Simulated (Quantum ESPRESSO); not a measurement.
# CrClO: magnetism against biaxial strain, part 2 of 2

Aim: follow moments and order energies of CrClO with biaxial strain.

Quantum ESPRESSO 7.5; PBE with U = 3.5 eV on Cr d (ortho-atomic projectors); plane waves with GBRV 1.5 PBE potentials, no spin-orbit coupling.

So far, absolute magnetization (μB): step 2 (biaxial 0.96, ferro ++) 6.31; step 3 (biaxial 0.96, antiferro +-) 6.29.

## 4. Biaxial 0.96, no spin polarisation

Contents of pw.in:

```
&CONTROL
  calculation = 'scf'
  prefix = 'pwscf'
  outdir = './tmp'
  pseudo_dir = './pseudo'
  disk_io = 'nowf'
  tprnfor = .true.
  tstress = .true.
/
&SYSTEM
  ibrav = 0
  celldm(1) = 8
  nat = 6
  ntyp = 3
  ecutwfc = 40
  ecutrho = 280
  nbnd = 37
  occupations = 'smearing'
  smearing = 'fd'
  degauss = 0.00367493
/
&ELECTRONS
  conv_thr = 1.2d-08
  electron_maxstep = 150
  mixing_beta = 0.3
/
ATOMIC_SPECIES
Cr     51.9961 cr_pbe_v1.5.uspp.F.UPF
Cl     35.4500 cl_pbe_v1.4.uspp.F.UPF
O      15.9990 o_pbe_v1.2.uspp.F.UPF
CELL_PARAMETERS alat
   0.7234043086375    0.0000000000000    0.0000000000000
   0.0000000000000    0.8768088557862    0.0000000000000
   0.0000000000000    0.0000000000000    1.8784965310651
ATOMIC_POSITIONS crystal
Cr      0.0000000000    0.0000000000    0.1060403200
Cr      0.5000000000    0.5000000000    0.8939596800
Cl      0.0000000000    0.5000000000    0.6814219400
Cl      0.5000000000    0.0000000000    0.3185780600
O       0.5000000000    0.0000000000    0.9478179000
O       0.0000000000    0.5000000000    0.0521821000
K_POINTS automatic
6 6 6 0 0 0
HUBBARD {ortho-atomic}
U Cr-3d 3.5000
```

Launch:

```sh
$ OMP_NUM_THREADS=1 mpirun -n 2 pw.x -nk 2 -in pw.in > pw.out
```

The log of the run:

```text
     [... lines left out ...]
Program PWSCF v.7.5 starts
     [... lines left out ...]
     number of atoms/cell      =            6
     [... lines left out ...]
     number of electrons       =        54.00
     number of Kohn-Sham states=           37
     kinetic-energy cutoff     =      40.0000  Ry
     charge density cutoff     =     280.0000  Ry
     scf convergence threshold =      1.2E-08
     [... lines left out ...]
      8 Sym. Ops., with inversion, found ( 4 have fractional translation)
     [... lines left out ...]
     number of k points=    64  Fermi-Dirac smearing, width (Ry)=  0.0037
     [... lines left out ...]
     iteration # 14     ecut=    40.00 Ry     beta= 0.30
     [... lines left out ...]
     Tr[ns(  1)] =   4.31887
     [... lines left out ...]
     Tr[ns(  2)] =   4.31887
     [... lines left out ...]
     the Fermi energy is     7.9099 ev
!    total energy              =    -481.85760838 Ry
     estimated scf accuracy    <          9.3E-09 Ry
     smearing contrib. (-TS)   =      -0.00293518 Ry
     [... lines left out ...]
     convergence has been achieved in  14 iterations
     [... lines left out ...]
     Total force =     0.107644     Total SCF correction =     0.000462
     [... lines left out ...]
          total   stress  (Ry/bohr**3)                   (kbar)     P=      114.08
     [... lines left out ...]
```

Run time: 34 s. Hardware: 2 MPI ranks of AMD EPYC 9R45, shared host; peak memory 0.37 GiB; 67 s of CPU time.

Read from the output:

| Property | Result |
| --- | --- |
| smearing term TS | 0.03994 eV |
| pressure | 11.41 GPa |
| final state | non-magnetic (no spin polarisation) |

## 5. Biaxial 1.04, ferro ++

pw.in, as its differences from that of step 4:

```diff
@@ -16,3 +16,3 @@
   ecutrho = 280
-  nbnd = 37
+  nbnd = 40
   occupations = 'smearing'
@@ -20,2 +20,6 @@
   degauss = 0.00367493
+  nspin = 2
+  starting_magnetization(1) = 0.2143
+  starting_magnetization(2) = 0
+  starting_magnetization(3) = 0
 /
@@ -31,4 +35,4 @@
 CELL_PARAMETERS alat
-   0.7234043086375    0.0000000000000    0.0000000000000
-   0.0000000000000    0.8768088557862    0.0000000000000
+   0.7836880010239    0.0000000000000    0.0000000000000
+   0.0000000000000    0.9498762604351    0.0000000000000
    0.0000000000000    0.0000000000000    1.8784965310651
```

The log of the run:

```text
     [... lines left out ...]
Program PWSCF v.7.5 starts
     [... lines left out ...]
     number of atoms/cell      =            6
     [... lines left out ...]
     number of electrons       =        54.00
     number of Kohn-Sham states=           40
     kinetic-energy cutoff     =      40.0000  Ry
     charge density cutoff     =     280.0000  Ry
     scf convergence threshold =      1.2E-08
     [... lines left out ...]
      8 Sym. Ops., with inversion, found ( 4 have fractional translation)
     [... lines left out ...]
     number of k points=    64  Fermi-Dirac smearing, width (Ry)=  0.0037
     [... lines left out ...]
     iteration # 13     ecut=    40.00 Ry     beta= 0.30
     [... lines left out ...]
     Magnetic moment per site  (integrated on atomic sphere of radius R)
     atom   1 (R=0.200)  charge= 11.0288  magn=  2.6170
     atom   2 (R=0.200)  charge= 11.0288  magn=  2.6170
     atom   3 (R=0.231)  charge=  5.1691  magn= -0.0448
     atom   4 (R=0.231)  charge=  5.1691  magn= -0.0448
     atom   5 (R=0.200)  charge=  5.6175  magn= -0.0862
     atom   6 (R=0.200)  charge=  5.6175  magn= -0.0862
     [... lines left out ...]
     Tr[ns(  1)] (up, down, total) =   3.62734  0.49800  4.12534
     [... lines left out ...]
     Tr[ns(  2)] (up, down, total) =   3.62734  0.49800  4.12534
     [... lines left out ...]
     the Fermi energy is     5.5818 ev
!    total energy              =    -482.32008435 Ry
     estimated scf accuracy    <          6.1E-09 Ry
     smearing contrib. (-TS)   =      -0.00000000 Ry
     [... lines left out ...]
     total magnetization       =     6.00 Bohr mag/cell
     absolute magnetization    =     6.68 Bohr mag/cell
     convergence has been achieved in  13 iterations
     [... lines left out ...]
     Total force =     0.013866     Total SCF correction =     0.000112
     [... lines left out ...]
          total   stress  (Ry/bohr**3)                   (kbar)     P=      -35.19
     [... lines left out ...]
```

The job ended after 75 s (2 MPI ranks; peak memory 0.66 GiB; 2.5 min of CPU time).

Read from the output:

| Quantity | Value |
| --- | --- |
| smearing term TS | 1.81e-9 eV |
| pressure | -3.519 GPa |
| magnetization | 6 μB |
| absolute magnetization | 6.683 μB |
| final state | ferromagnetic |
| largest moment | 2.617 μB |

## 6. All points

The runs not shown differ from these in the moved quantity alone.

States, by row:

| biaxial | ferro ++ | antiferro +- | no spin polarisation |
| --- | --- | --- | --- |
| 0.96 | ferromagnetic | antiferromagnetic | non-magnetic |
| 0.98 | ferromagnetic | antiferromagnetic | non-magnetic |
| 1 | ferromagnetic | antiferromagnetic | non-magnetic |
| 1.02 | ferromagnetic | antiferromagnetic | non-magnetic |
| 1.04 | ferromagnetic | antiferromagnetic | non-magnetic |

Table of largest site moment by biaxial:

| biaxial (factor) | ferro ++ (μB) | antiferro +- (μB) |
| --- | --- | --- |
| 0.9600 | 2.41 | 2.38 |
| 0.9800 | 2.46 | 2.43 |
| 1.0000 | 2.51 | 2.49 |
| 1.0200 | 2.56 | 2.54 |
| 1.0400 | 2.62 | 2.60 |

The energy less that of the parallel start by biaxial; values in meV a seeded atom:

| biaxial (factor) | antiferro +- | no spin polarisation |
| --- | --- | --- |
| 0.9600 | 16.1 | 2854 |
| 0.9800 | 13.9 | 2941 |
| 1.0000 | 12.4 | 3015 |
| 1.0200 | 11.1 | 3078 |
| 1.0400 | 10.1 | 3133 |

Table of energy over the lowest by biaxial; values in meV an atom:

| biaxial (factor) | ferro ++ | antiferro +- | no spin polarisation |
| --- | --- | --- | --- |
| 0.9600 | 109 | 114 | 1060 |
| 0.9800 | 44.9 | 49.6 | 1025 |
| 1.0000 | 10.0 | 14.1 | 1015 |
| 1.0200 | 0 | 3.70 | 1026 |
| 1.0400 | 11.1 | 14.5 | 1055 |

## 7. Summary of results

```json
{
 "moment, parallel start": "2.41 to 2.62 μB",
 "states met from these starts": "antiferromagnetic and ferromagnetic"
}
```

**Reading.** The moment of the parallel start goes from 2.41 μB at 0.96 to 2.62 μB at 1.04. The net moment of the cell goes from 6 to 6 μB. The radius of the spheres follows the nearest distance, so part of the change of the site moments is the spheres'. The largest moment of the start antiferro +- lies between 2.38 and 2.60 μB. The start antiferro +- lies over the parallel one at every finished point, by 10.1 to 16.1 meV a seeded atom.

[Logs and program files are shortened in this print: banners, set-up blocks, solver, clock and traceback lines can be left out without a mark of their own.]

[Logs are printed without paths, hosts, clocks, repeated set-up lines and the standing remarks that a program may print on its own settings, such as how far it seeks lower states.]

[Hosts, paths, dates, database ids (printed as entryN), source tags and the programs' standing remarks are cut or masked in the printed files.]

[Where a cell is said to come from a database of computed structures, the database is the Materials Project.]
